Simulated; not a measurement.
# SiO2 (P3_121): Ti_Si, q = −1

One charge state (−1) of a substitutional impurity in SiO2 (P3_121), run in a cell of 72 host atoms with 1 Si taken out and 1 Ti put in.

Method: plane-wave PAW DFT, PBE; relaxation and single points of a defect supercell at fixed charge in a uniform background.

### Step 1. The structure

The cell holds 72 atoms: 23 Si, 48 O and 1 Ti. Its edges and angles: a = 10.042 Å, b = 10.042 Å, c = 11.019 Å, α = 90.0°, β = 90.0°, γ = 120.0°. It derives from SiO2 (space group P3_121). Nearest the centre at fractional (0.262, 0.262, 0.500): Ti10 at 0.00 Å, O14 at 1.63 Å, O9 at 1.63 Å, O4 at 1.63 Å, O16 at 1.63 Å, Si12 at 3.12 Å, Si30 at 3.12 Å, Si2 at 3.12 Å. The cell carries charge −1.

Known beforehand: the electronic dielectric constant, (2.49, 2.49, 2.52), and the static one, (4.64, 4.64, 4.86), computed on the host (DFPT, PBEsol, on the r2SCAN cell), and a cell off the functional's own equilibrium shifts the ionic part.

The cell's shortest repeat is 10.0 Å.

The total moment is held at 1 μB.

### Step 2. Relaxation, PBE

Random displacements of about 0.05 Å break the site symmetry at the start, so that the relaxation can reach a distorted minimum if there is one. Forces are taken at the zone centre alone. The cell holds 1 electron more than the neutral one, with a uniform background that keeps it neutral on the whole. The electron count is odd, so at least one spin is unpaired; this run locks the moment at 1 μB.

The input, qm1_M1.relax_smeared/input.yaml:

```yaml
crystal:
  lattice:
    - [10.04161212, 0.0, 0.0]
    - [-5.02080606, 8.69629119, 0.0]
    - [0.0, 0.0, 11.01850023]
  atoms:
    - { symbol: Si, position: [0.26176461, 0.26176461, 0.0] }
    - { symbol: Si, position: [0.0, 0.23823539, 0.33333333] }
    - { symbol: Si, position: [0.23823539, 0.0, 0.16666667] }
    - { symbol: O, position: [0.1279374, 0.20722399, 0.39723509] }
    - { symbol: O, position: [0.29277601, 0.42071341, 0.06390176] }
    - { symbol: O, position: [0.07928659, 0.3720626, 0.23056842] }
    - { symbol: O, position: [0.20722399, 0.1279374, 0.10276491] }
    - { symbol: O, position: [0.3720626, 0.07928659, 0.26943158] }
    - { symbol: O, position: [0.42071341, 0.29277601, 0.43609824] }
    - { symbol: Ti, position: [0.26176461, 0.26176461, 0.5] }
    - { symbol: Si, position: [0.0, 0.23823539, 0.83333333] }
    - { symbol: Si, position: [0.23823539, 0.0, 0.66666667] }
    - { symbol: O, position: [0.1279374, 0.20722399, 0.89723509] }
    - { symbol: O, position: [0.29277601, 0.42071341, 0.56390176] }
    - { symbol: O, position: [0.07928659, 0.3720626, 0.73056842] }
    - { symbol: O, position: [0.20722399, 0.1279374, 0.60276491] }
    - { symbol: O, position: [0.3720626, 0.07928659, 0.76943158] }
    - { symbol: O, position: [0.42071341, 0.29277601, 0.93609824] }
    - { symbol: Si, position: [0.26176461, 0.76176461, 0.0] }
    - { symbol: Si, position: [0.0, 0.73823539, 0.33333333] }
    - { symbol: Si, position: [0.23823539, 0.5, 0.16666667] }
    - { symbol: O, position: [0.1279374, 0.70722399, 0.39723509] }
    - { symbol: O, position: [0.29277601, 0.92071341, 0.06390176] }
    - { symbol: O, position: [0.07928659, 0.8720626, 0.23056842] }
    - { symbol: O, position: [0.20722399, 0.6279374, 0.10276491] }
    - { symbol: O, position: [0.3720626, 0.57928659, 0.26943158] }
    - { symbol: O, position: [0.42071341, 0.79277601, 0.43609824] }
    - { symbol: Si, position: [0.26176461, 0.76176461, 0.5] }
    - { symbol: Si, position: [0.0, 0.73823539, 0.83333333] }
    - { symbol: Si, position: [0.23823539, 0.5, 0.66666667] }
    - { symbol: O, position: [0.1279374, 0.70722399, 0.89723509] }
    - { symbol: O, position: [0.29277601, 0.92071341, 0.56390176] }
    - { symbol: O, position: [0.07928659, 0.8720626, 0.73056842] }
    - { symbol: O, position: [0.20722399, 0.6279374, 0.60276491] }
    - { symbol: O, position: [0.3720626, 0.57928659, 0.76943158] }
    - { symbol: O, position: [0.42071341, 0.79277601, 0.93609824] }
    - { symbol: Si, position: [0.76176461, 0.26176461, 0.0] }
    - { symbol: Si, position: [0.5, 0.23823539, 0.33333333] }
    - { symbol: Si, position: [0.73823539, 0.0, 0.16666667] }
    - { symbol: O, position: [0.6279374, 0.20722399, 0.39723509] }
    - { symbol: O, position: [0.79277601, 0.42071341, 0.06390176] }
    - { symbol: O, position: [0.57928659, 0.3720626, 0.23056842] }
    - { symbol: O, position: [0.70722399, 0.1279374, 0.10276491] }
    - { symbol: O, position: [0.8720626, 0.07928659, 0.26943158] }
    - { symbol: O, position: [0.92071341, 0.29277601, 0.43609824] }
    - { symbol: Si, position: [0.76176461, 0.26176461, 0.5] }
    - { symbol: Si, position: [0.5, 0.23823539, 0.83333333] }
    - { symbol: Si, position: [0.73823539, 0.0, 0.66666667] }
    - { symbol: O, position: [0.6279374, 0.20722399, 0.89723509] }
    - { symbol: O, position: [0.79277601, 0.42071341, 0.56390176] }
    - { symbol: O, position: [0.57928659, 0.3720626, 0.73056842] }
    - { symbol: O, position: [0.70722399, 0.1279374, 0.60276491] }
    - { symbol: O, position: [0.8720626, 0.07928659, 0.76943158] }
    - { symbol: O, position: [0.92071341, 0.29277601, 0.93609824] }
    - { symbol: Si, position: [0.76176461, 0.76176461, 0.0] }
    - { symbol: Si, position: [0.5, 0.73823539, 0.33333333] }
    - { symbol: Si, position: [0.73823539, 0.5, 0.16666667] }
    - { symbol: O, position: [0.6279374, 0.70722399, 0.39723509] }
    - { symbol: O, position: [0.79277601, 0.92071341, 0.06390176] }
    - { symbol: O, position: [0.57928659, 0.8720626, 0.23056842] }
    - { symbol: O, position: [0.70722399, 0.6279374, 0.10276491] }
    - { symbol: O, position: [0.8720626, 0.57928659, 0.26943158] }
    - { symbol: O, position: [0.92071341, 0.79277601, 0.43609824] }
    - { symbol: Si, position: [0.76176461, 0.76176461, 0.5] }
    - { symbol: Si, position: [0.5, 0.73823539, 0.83333333] }
    - { symbol: Si, position: [0.73823539, 0.5, 0.66666667] }
    - { symbol: O, position: [0.6279374, 0.70722399, 0.89723509] }
    - { symbol: O, position: [0.79277601, 0.92071341, 0.56390176] }
    - { symbol: O, position: [0.57928659, 0.8720626, 0.73056842] }
    - { symbol: O, position: [0.70722399, 0.6279374, 0.60276491] }
    - { symbol: O, position: [0.8720626, 0.57928659, 0.76943158] }
    - { symbol: O, position: [0.92071341, 0.79277601, 0.93609824] }
  host:
    repeats: [2, 2, 2]
    atoms:
      - { symbol: Si, position: [0.52352922, 0.52352922, 0.0] }
      - { symbol: Si, position: [0.0, 0.47647078, 0.66666667] }
      # ... 7 more atoms of the perfect host
total_charge: -1
basis:
  ecutwfc: 420
  xc_grid: 2
hamiltonian:
  xc: pbe
  pseudopotentials: { kind: paw, paw: { folder: soft_1 } }
kpoints:
  mp_grid: { grid: [1, 1, 1] }
magnetization:
  spin_polarized: true
  initial_magnetization: 1
  spin_locking: { lock_magnetization: hard }
scf:
  occupations: { method: fermi_dirac, width: 0.01 }
  max_iter: 60
output:
  forces: true
  charged_corrections:
    epsilon: [2.49, 2.49, 2.52]
    static_epsilon: [4.64, 4.64, 4.86]
    defect_position: [0.261765, 0.261765, 0.5]
relax:
  f_tol: 0.01
  max_steps: 80
  random_displacement: { amplitude: 0.05, seed: 8161 }
checkpoint:
  write: "../qm1_M1.relax_smeared.run"
  compress: false
  write_wavefunctions: true
  write_every: 100000
```

On the command line:

```sh
$ dft run input.yaml --threads 4 --pin off --max-ram 7536MiB --backend cpu --events-out ev --progress --plain --runs-dir out
```

Numbers of over 12 decimals in the logs are rounded to 6 here.

The program printed:

```text
[... repeated set-up lines and file paths are left out, and long positions are rounded to six places ...]
Engine: dft, aarch64-unknown-linux-gnu
Pseudopotentials: kind: paw
Pseudopotential: Si, paw, valence charge 4, recommended cutoff 420 eV (normal), soft_1/Si.paw
Pseudopotential: O, paw, valence charge 6, recommended cutoff 420 eV (normal), soft_1/O.paw
Pseudopotential: Ti, paw, valence charge 12, recommended cutoff 420 eV (normal), soft_1/Ti.paw
Functional definition: PBE
  parameter kappa = 0.804
  parameter beta = 0.066725
  exchange = pbe_x(kappa = kappa, mu = beta*pi^2/3)
  correlation = pbe_c(beta = beta)
Crystal: 72 atoms, lattice volume = 962.188 Å³
Basis set: ecut = 420 eV, 18793 PW (Γ), exchange–correlation on 144×144×150 points (8 copies of the dense FFT grid, shifted against one another)
Bands: 269, of which v1, the nominal top of the filled ones, is band 197 counted from 1 (196 counted from 0)
Symmetry: 1 space group operations
k-points: 1
Non-local potential: Si, projectors of the file, l = 0: 2, l = 1: 2, l = 2: 1
Non-local potential: O, projectors of the file, l = 0: 2, l = 1: 2, l = 2: 1
Non-local potential: Ti, projectors of the file, l = 0: 3, l = 1: 2, l = 2: 3, l = 3: 1
PAW form: soft (Blöchl's): semilocal exchange-correlation on the pseudo side does not see the compensation charge
PAW one-centre angular grid: Si, 110 points (default); XC on 64 Gauss nodes
PAW one-centre angular grid: O, 110 points (default); XC on 64 Gauss nodes
PAW one-centre angular grid: Ti, 590 points (default); XC on 64 Gauss nodes
Initial density: superposition of atomic densities (chi_scale 0.1, normalization cell, long waves kept (reshape's long-wave potential 0.34 eV rms))
Starting moments: Σ|m| = 1 μB on 72 of 72 sites
Initial wavefunctions: pseudopotential atomic-orbital guess
Functional: x = pbe(κ = 0.804, μ = 0.219515), c = pbe(β = 0.066725)
SCF iter   1: F=—  HF=-44127.697494 eV  |F-HF|=—  |Δ(HF+E_count)|=         —  Δρ=4.48e-2 (↑4.40e-2 ↓4.48e-2)  dr2=7.78e1  dr2_m=5.22e-3  M=1.000 μB ∫|m|=1.002 μB  β_m=0.30  ethr=3.10e-3  ⟨swp⟩=6.0  Hψ=2394  notcnv=0  defer=54
preconditioner: auto → Resta (q_TF=auto, 2.350 Å⁻¹)  ε∞=4.4  [insulator: Δε(μ)=0.182 eV  Ē_g=10.970 eV  σ=0.010 eV  W_gap=1.00  n_scr=212 (ndim 8)  ℏωp=20.4 eV  f_vac=0.015  D(μ)=0.02/eV (n_scr^D=0)  ε∞_Penn≈4.4]
spin=Collinear: Resta preconditioning applied to the charge; magnetization (m = ρ↑ − ρ↓) channel mixes plain (no charge-response kernel on spin).
SCF iter   2: F=—  HF=-44278.989536 eV  |F-HF|=—  |Δ(HF+E_count)|=    1.51e2  Δρ=2.90e-2 (↑2.82e-2 ↓2.90e-2)  dr2=3.41e1  dr2_m=2.43e-3  M=1.000 μB ∫|m|=1.008 μB  β_m=0.56  ethr=3.10e-3  ⟨swp⟩=3.0  Hψ=1037  notcnv=0  defer=132
SCF iter   3: F=—  HF=-44425.942955 eV  |F-HF|=—  |Δ(HF+E_count)|=    1.47e2  Δρ=8.69e-3 (↑8.49e-3 ↓8.69e-3)  dr2=2.14e0  dr2_m=3.94e-4  M=1.000 μB ∫|m|=1.055 μB  β_m=0.76  ethr=3.10e-3  ⟨swp⟩=3.5  Hψ=1029  notcnv=0  defer=132
SCF iter   4: F=—  HF=-44428.559886 eV  |F-HF|=—  |Δ(HF+E_count)|=    2.62e0  Δρ=2.42e-3 (↑2.42e-3 ↓2.34e-3)  dr2=2.31e-1  dr2_m=4.11e-4  M=1.000 μB ∫|m|=1.034 μB  β_m=0.74  ethr=5.45e-4  ⟨swp⟩=4.0  Hψ=882  notcnv=0  defer=130
SCF iter   5: F=—  HF=-44428.676554 eV  |F-HF|=—  |Δ(HF+E_count)|=         —  Δρ=9.38e-4 (↑9.38e-4 ↓8.16e-4)  dr2=3.03e-2  dr2_m=1.69e-4  M=1.000 μB ∫|m|=1.032 μB  β_m=0.74  ethr=5.88e-5  ⟨swp⟩=3.0  Hψ=1001  notcnv=0  defer=130
SCF iter   6: F=—  HF=-44428.763627 eV  |F-HF|=—  |Δ(HF+E_count)|=   8.71e-2  Δρ=3.34e-4 (↑3.34e-4 ↓3.11e-4)  dr2=5.14e-3  dr2_m=2.49e-5  M=1.000 μB ∫|m|=1.029 μB  β_m=0.87  ethr=7.70e-6  ⟨swp⟩=3.5  Hψ=863  notcnv=0  defer=130
SCF iter   7: F=—  HF=-44428.773692 eV  |F-HF|=—  |Δ(HF+E_count)|=   1.01e-2  Δρ=1.22e-4 (↑1.22e-4 ↓1.22e-4)  dr2=4.63e-4  dr2_m=4.16e-7  M=1.000 μB ∫|m|=1.028 μB  β_m=0.86  ethr=1.31e-6  ⟨swp⟩=2.5  Hψ=895  notcnv=0  defer=130
SCF iter   8: F=—  HF=-44428.774170 eV  |F-HF|=—  |Δ(HF+E_count)|=   4.78e-4  Δρ=3.87e-5 (↑3.87e-5 ↓3.61e-5)  dr2=4.82e-5  dr2_m=3.05e-7  M=1.000 μB ∫|m|=1.028 μB  β_m=0.91  ethr=1.18e-7  ⟨swp⟩=2.0  Hψ=856  notcnv=0  defer=130
SCF iter   9: F=—  HF=-44428.774248 eV  |F-HF|=—  |Δ(HF+E_count)|=   7.86e-5  Δρ=1.04e-5 (↑1.00e-5 ↓1.04e-5)  dr2=4.58e-6  dr2_m=1.01e-8  M=1.000 μB ∫|m|=1.028 μB  β_m=0.95  ethr=1.23e-8  ⟨swp⟩=2.5  Hψ=932  notcnv=0  defer=130
SCF iter  10: F=—  HF=-44428.774254 eV  |F-HF|=—  |Δ(HF+E_count)|=   5.12e-6  Δρ=5.23e-6 (↑5.23e-6 ↓5.21e-6)  dr2=7.13e-7  dr2_m=8.40e-10  M=1.000 μB ∫|m|=1.028 μB  β_m=0.87  ethr=1.17e-9  ⟨swp⟩=2.0  Hψ=931  notcnv=0  defer=130
SCF iter  11: F=-44428.774254 eV  HF=-44428.774254 eV  |F-HF|=9.57e-8  |Δ(HF+E_count)|=   3.38e-7  Δρ=2.39e-6 (↑2.35e-6 ↓2.39e-6)  dr2=2.15e-7  dr2_m=6.35e-11  M=1.000 μB ∫|m|=1.028 μB  ethr=1.81e-10  ⟨swp⟩=2.0  Hψ=1725  notcnv=0
SCF 1 converged in 11 iterations: F = -44428.774254 eV  dr2 = 2.15e-7
  greatest PAW one-centre occupation: 0.999 electrons in one spin orbital (limit 2), on the Ti atom at site 9 (counted from 0), in its partial waves of l = 1
relax step   1: F+E_penalty+E_count = -44428.77425375 eV  Δ(F+E_penalty+E_count) = +0.000e0 eV  max|allowed force component| = 1.277e1 eV/Å  Δτ_max = 0.0000 Å  (11 SCF iters, dr2 threshold 2.50e-6 eV, accepted)
[... the SCF cycles and remarks between the steps are left out from here to the last step ...]
relax step   2: F+E_penalty+E_count = -44432.90273497 eV  Δ(F+E_penalty+E_count) = -4.128e0 eV  max|allowed force component| = 4.851e0 eV/Å  Δτ_max = 0.1335 Å  (9 SCF iters, dr2 threshold 1.00e-4 eV, accepted)
relax step   3: F+E_penalty+E_count = -44434.86847681 eV  Δ(F+E_penalty+E_count) = -1.966e0 eV  max|allowed force component| = 1.534e0 eV/Å  Δτ_max = 0.2000 Å  (16 SCF iters, dr2 threshold 1.00e-4 eV, accepted)
relax step   4: F+E_penalty+E_count = -44435.21177041 eV  Δ(F+E_penalty+E_count) = -3.433e-1 eV  max|allowed force component| = 1.855e-1 eV/Å  Δτ_max = 0.2000 Å  (11 SCF iters, dr2 threshold 1.00e-4 eV, accepted)
relax step   5: F+E_penalty+E_count = -44435.24306820 eV  Δ(F+E_penalty+E_count) = -3.130e-2 eV  max|allowed force component| = 9.011e-2 eV/Å  Δτ_max = 0.0893 Å  (10 SCF iters, dr2 threshold 2.15e-6 eV, accepted)
relax step   6: F+E_penalty+E_count = -44435.24883132 eV  Δ(F+E_penalty+E_count) = -5.763e-3 eV  max|allowed force component| = 5.192e-2 eV/Å  Δτ_max = 0.0249 Å  (10 SCF iters, dr2 threshold 5.08e-7 eV, accepted)
relax step   7: F+E_penalty+E_count = -44435.25118672 eV  Δ(F+E_penalty+E_count) = -2.355e-3 eV  max|allowed force component| = 5.208e-2 eV/Å  Δτ_max = 0.0295 Å  (10 SCF iters, dr2 threshold 6.36e-7 eV, accepted)
relax step   8: F+E_penalty+E_count = -44435.25321699 eV  Δ(F+E_penalty+E_count) = -2.030e-3 eV  max|allowed force component| = 3.046e-2 eV/Å  Δτ_max = 0.0219 Å  (9 SCF iters, dr2 threshold 9.00e-7 eV, accepted)
relax step   9: F+E_penalty+E_count = -44435.25410206 eV  Δ(F+E_penalty+E_count) = -8.851e-4 eV  max|allowed force component| = 2.560e-2 eV/Å  Δτ_max = 0.0156 Å  (9 SCF iters, dr2 threshold 3.17e-7 eV, accepted)
relax step  10: F+E_penalty+E_count = -44435.25384463 eV  Δ(F+E_penalty+E_count) = +2.574e-4 eV  max|allowed force component| = 7.852e-2 eV/Å  Δτ_max = 0.0160 Å  (11 SCF iters, dr2 threshold 2.24e-7 eV, rejected (line search))
SCF iter   1: F=—  HF=-44435.255330 eV  |F-HF|=—  |Δ(HF+E_count)|=         —  Δρ=4.64e-4 (↑4.64e-4 ↓3.44e-4)  dr2=3.18e-3  dr2_m=2.75e-4  M=1.000 μB ∫|m|=1.071 μB  β_m=0.65  ethr=7.93e-6  ⟨swp⟩=6.0  Hψ=1540  notcnv=0  defer=129
SCF iter   2: F=—  HF=-44435.254258 eV  |F-HF|=—  |Δ(HF+E_count)|=   1.07e-3  Δρ=1.81e-4 (↑1.81e-4 ↓1.46e-4)  dr2=5.20e-4  dr2_m=2.93e-5  M=1.000 μB ∫|m|=1.071 μB  β_m=0.64  ethr=8.09e-7  ⟨swp⟩=2.0  Hψ=1024  notcnv=0  defer=129
SCF iter   3: F=—  HF=-44435.254338 eV  |F-HF|=—  |Δ(HF+E_count)|=   8.01e-5  Δρ=4.38e-5 (↑4.38e-5 ↓3.86e-5)  dr2=4.28e-5  dr2_m=1.24e-6  M=1.000 μB ∫|m|=1.071 μB  β_m=0.70  ethr=1.32e-7  ⟨swp⟩=2.0  Hψ=942  notcnv=0  defer=129
SCF iter   4: F=—  HF=-44435.254361 eV  |F-HF|=—  |Δ(HF+E_count)|=   2.29e-5  Δρ=1.70e-5 (↑1.70e-5 ↓1.36e-5)  dr2=1.04e-5  dr2_m=1.52e-7  M=1.000 μB ∫|m|=1.071 μB  β_m=0.76  ethr=1.09e-8  ⟨swp⟩=2.5  Hψ=932  notcnv=0  defer=129
SCF iter   5: F=—  HF=-44435.254365 eV  |F-HF|=—  |Δ(HF+E_count)|=   4.22e-6  Δρ=4.42e-6 (↑4.42e-6 ↓3.92e-6)  dr2=1.07e-6  dr2_m=1.30e-8  M=1.000 μB ∫|m|=1.071 μB  β_m=0.86  ethr=2.65e-9  ⟨swp⟩=2.5  Hψ=932  notcnv=0  defer=129
SCF iter   6: F=—  HF=-44435.254365 eV  |F-HF|=—  |Δ(HF+E_count)|=   8.11e-8  Δρ=4.78e-6 (↑4.78e-6 ↓1.32e-6)  dr2=2.39e-7  dr2_m=4.78e-8  M=1.000 μB ∫|m|=1.071 μB  β_m=0.82  ethr=2.73e-10  ⟨swp⟩=2.5  Hψ=932  notcnv=0  defer=129
SCF iter   7: F=—  HF=-44435.254365 eV  |F-HF|=—  |Δ(HF+E_count)|=   1.57e-7  Δρ=1.68e-6 (↑1.68e-6 ↓4.20e-7)  dr2=4.33e-8  dr2_m=5.84e-9  M=1.000 μB ∫|m|=1.071 μB  β_m=0.91  ethr=6.09e-11  ⟨swp⟩=2.5  Hψ=932  notcnv=0  defer=129
SCF iter   8: F=-44435.254365 eV  HF=-44435.254365 eV  |F-HF|=1.85e-8  |Δ(HF+E_count)|=   3.75e-8  Δρ=8.82e-7 (↑8.82e-7 ↓3.93e-7)  dr2=2.19e-8  dr2_m=1.00e-9  M=1.000 μB ∫|m|=1.071 μB  ethr=1.10e-11  ⟨swp⟩=2.0  Hψ=1662  notcnv=0
SCF 11 converged in 8 iterations: F = -44435.254365 eV  dr2 = 2.19e-8
relax step  11: F+E_penalty+E_count = -44435.25436489 eV  Δ(F+E_penalty+E_count) = -2.628e-4 eV  max|allowed force component| = 5.882e-3 eV/Å  Δτ_max = 0.0080 Å  (8 SCF iters, accepted)
NSCF: frozen V_eff on 1 k-points
the band table was solved once a step of the walk had ended and its energy, with any forces and stress, was formed, with the checks that follow a solve (2515 applications of the Hamiltonian). They found nothing against the state; [...]
SCF converged after 8 iterations
Stability checked in part: among states of this total moment the steps that led to this state did not find it unstable. No probe was made; neither looks for a lower state of another moment (fixed_total_moment; see scf.lower_state_search)
Magnetization: 1.0000 μB (197.0000 up, 196.0000 down)
Absolute magnetization: 1.0709 μB (∫|ρ↑−ρ↓|, with the PAW one-centre terms)
Spin contamination: 0.0020 ħ² per cell (⟨S²⟩ above its minimum at these occupations)
Per-site moments (μB) at R_I (Å): [(0.000215349, 0.671381), (0.000472562, 0.656346), (0.000467094, 0.669842), [... 69 left out ...]
Free energy (F): -44435.254365 eV
Harris-Foulkes:  -44435.254365 eV  (|F-HF|=1.85e-8)
Internal energy: -44435.254364 eV  (E = F + TS)
E sigma→0 (E₀):  -44435.254364 eV
Entropy (-TS):   -0.000001 eV (-0.000 meV/atom)
Fermi energy:    7.615249 (↑ 7.620058, ↓ 5.134360) eV
--- Per-component energies (eV) ---
  E_band       = -2018.513349
  E_kinetic    = 9551.814715
  E_local      = -25559.444933  (includes V_loc(G=0)·N_el)
  E_nonlocal   = 3076.146892
  E_hartree    = 9471.988261
  E_xc         = -4884.339314
  E_vxc        = -5673.205550  (∫ρ·V_xc dr)
  E_paw        = -20672.347916  (= ΣΔE_a)
  E_vpaw       = -2357.838710  (= ΣTr[D̂ρ^β])
  E_aug_tail   = 0.039841  (compensation charges beyond the density's cutoff)
  E_ewald      = -15419.111911
  E_smearing   = -0.000001  (= −TS)
  E_closure    = -0.000000  (closes the sum)
  E_deformation_potential = -11.336768  (in the stress; not in F)
  Σ components = -44435.254365   (vs F -44435.254365, Δ=0.00e0)
--- Forces (eV/Å), atoms counted from 1 ---
  atom   1  Si     0.00035052     0.00068092     0.00007501
  atom   2  Si    -0.00435890     0.00239217     0.00220409
  [... 1 atom left out ...]
  atom   4  O      0.00143663     0.00074298    -0.00133398
  [... 3 atoms left out ...]
  atom   8  O     -0.00066838    -0.00197766    -0.00275254
  atom   9  O     -0.00368254     0.00113857     0.00131034
  atom  10  Ti    -0.00017037    -0.00063357     0.00032727
  [... 1 atom left out ...]
  atom  12  Si     0.00447334    -0.00248983    -0.00222882
  [... 1 atom left out ...]
  atom  14  O      0.00299547    -0.00215110    -0.00130220
  [... 1 atom left out ...]
  atom  16  O      0.00010424     0.00191960     0.00060346
  [... 13 atoms left out ...]
  atom  30  Si     0.00337498     0.00347347    -0.00315594
  [... 7 atoms left out ...]
  atom  38  Si     0.00077985     0.00448259     0.00328827
  [... 34 atoms left out ...]
  max |Σ_I F_I| component: 2.62e-6 eV/Å
--- Charged-cell corrections in eV (Makov–Payne, q = -1.000 e, ε = [4.640, 4.640, 4.860]) ---
  F (periodic)     = -44435.254365  (uncorrected; the corrections below are reported, never added to it)
  E_corr1          = +0.439665  (monopole, q²α_M/2ε̄L, of the cell on which ε is isotropic)
  F Makov-Payne    = -44434.814699  (F + E_corr1; no measured alignment; for a localised charge, not one spread in a band: unchecked)
  no potential alignment in this run, which stands beside a crystal: run the host's input off dft write-host-input, and read the two finished runs by dft place-levels (neither reads a slab, a wire or a sheet, whose cell leaves a vacuum)
--- Band table (eV) ---
  k-point 0 ↑: bands = ["-51.3853", "-27.9590", "-27.8022", "-27.5721", [... 261 left out ...] "13.4865", "13.4899", "13.5693", "13.6020"]
  k-point 0 ↓: bands = ["-50.6275", "-27.6512", "-27.0152", "-26.4325", [... 261 left out ...] "13.4905", "13.5050", "13.5770", "13.6058"]
--- Relaxed structure (11 steps of the walk, 10 accepted, 0 SCFs on fresh bases) ---
  F+E_penalty+E_count = -44435.25436489 eV   max|allowed force component| = 5.882e-3 eV/Å
  atoms:
    - { symbol: Si, position: [0.268251, 0.267653, -0.000494] }
    - { symbol: Si, position: [0.005589, 0.236644, 0.322815] }
    [... 1 atom left out ...]
    - { symbol: O, position: [0.144872, 0.213507, 0.363064] }
    [... 3 atoms left out ...]
    - { symbol: O, position: [0.382052, 0.075937, 0.265132] }
    - { symbol: O, position: [0.460028, 0.287626, 0.444281] }
    - { symbol: Ti, position: [0.277830, 0.277231, 0.499504] }
    [... 1 atom left out ...]
    - { symbol: Si, position: [0.237253, 0.005005, 0.676206] }
    [... 1 atom left out ...]
    - { symbol: O, position: [0.288122, 0.459382, 0.554722] }
    [... 1 atom left out ...]
    - { symbol: O, position: [0.214142, 0.144307, 0.635970] }
    [... 13 atoms left out ...]
    - { symbol: Si, position: [0.231885, 0.516866, 0.668003] }
    [... 7 atoms left out ...]
    - { symbol: Si, position: [0.517470, 0.231326, 0.331010] }
    [... 34 atoms left out ...]
```

Run time: 6.3 min. Hardware: 4 threads of Arm Neoverse N1, shared host; peak memory 1.8 GiB.

[end of part 1 of 2]

[Logs are printed without paths, hosts, clocks, repeated set-up lines and the standing remarks that a program may print on its own settings, such as how far it seeks lower states.]

[Hosts, paths, dates, database ids (printed as entryN), source tags and the programs' standing remarks are cut or masked in the printed files.]

[A defect's name tells the site on which it was built; relaxed atoms can leave that site.]

[For some hosts the program warned that the k-mesh of the response run may be too coarse for force constants and the static dielectric constant; such warnings are not shown here.]
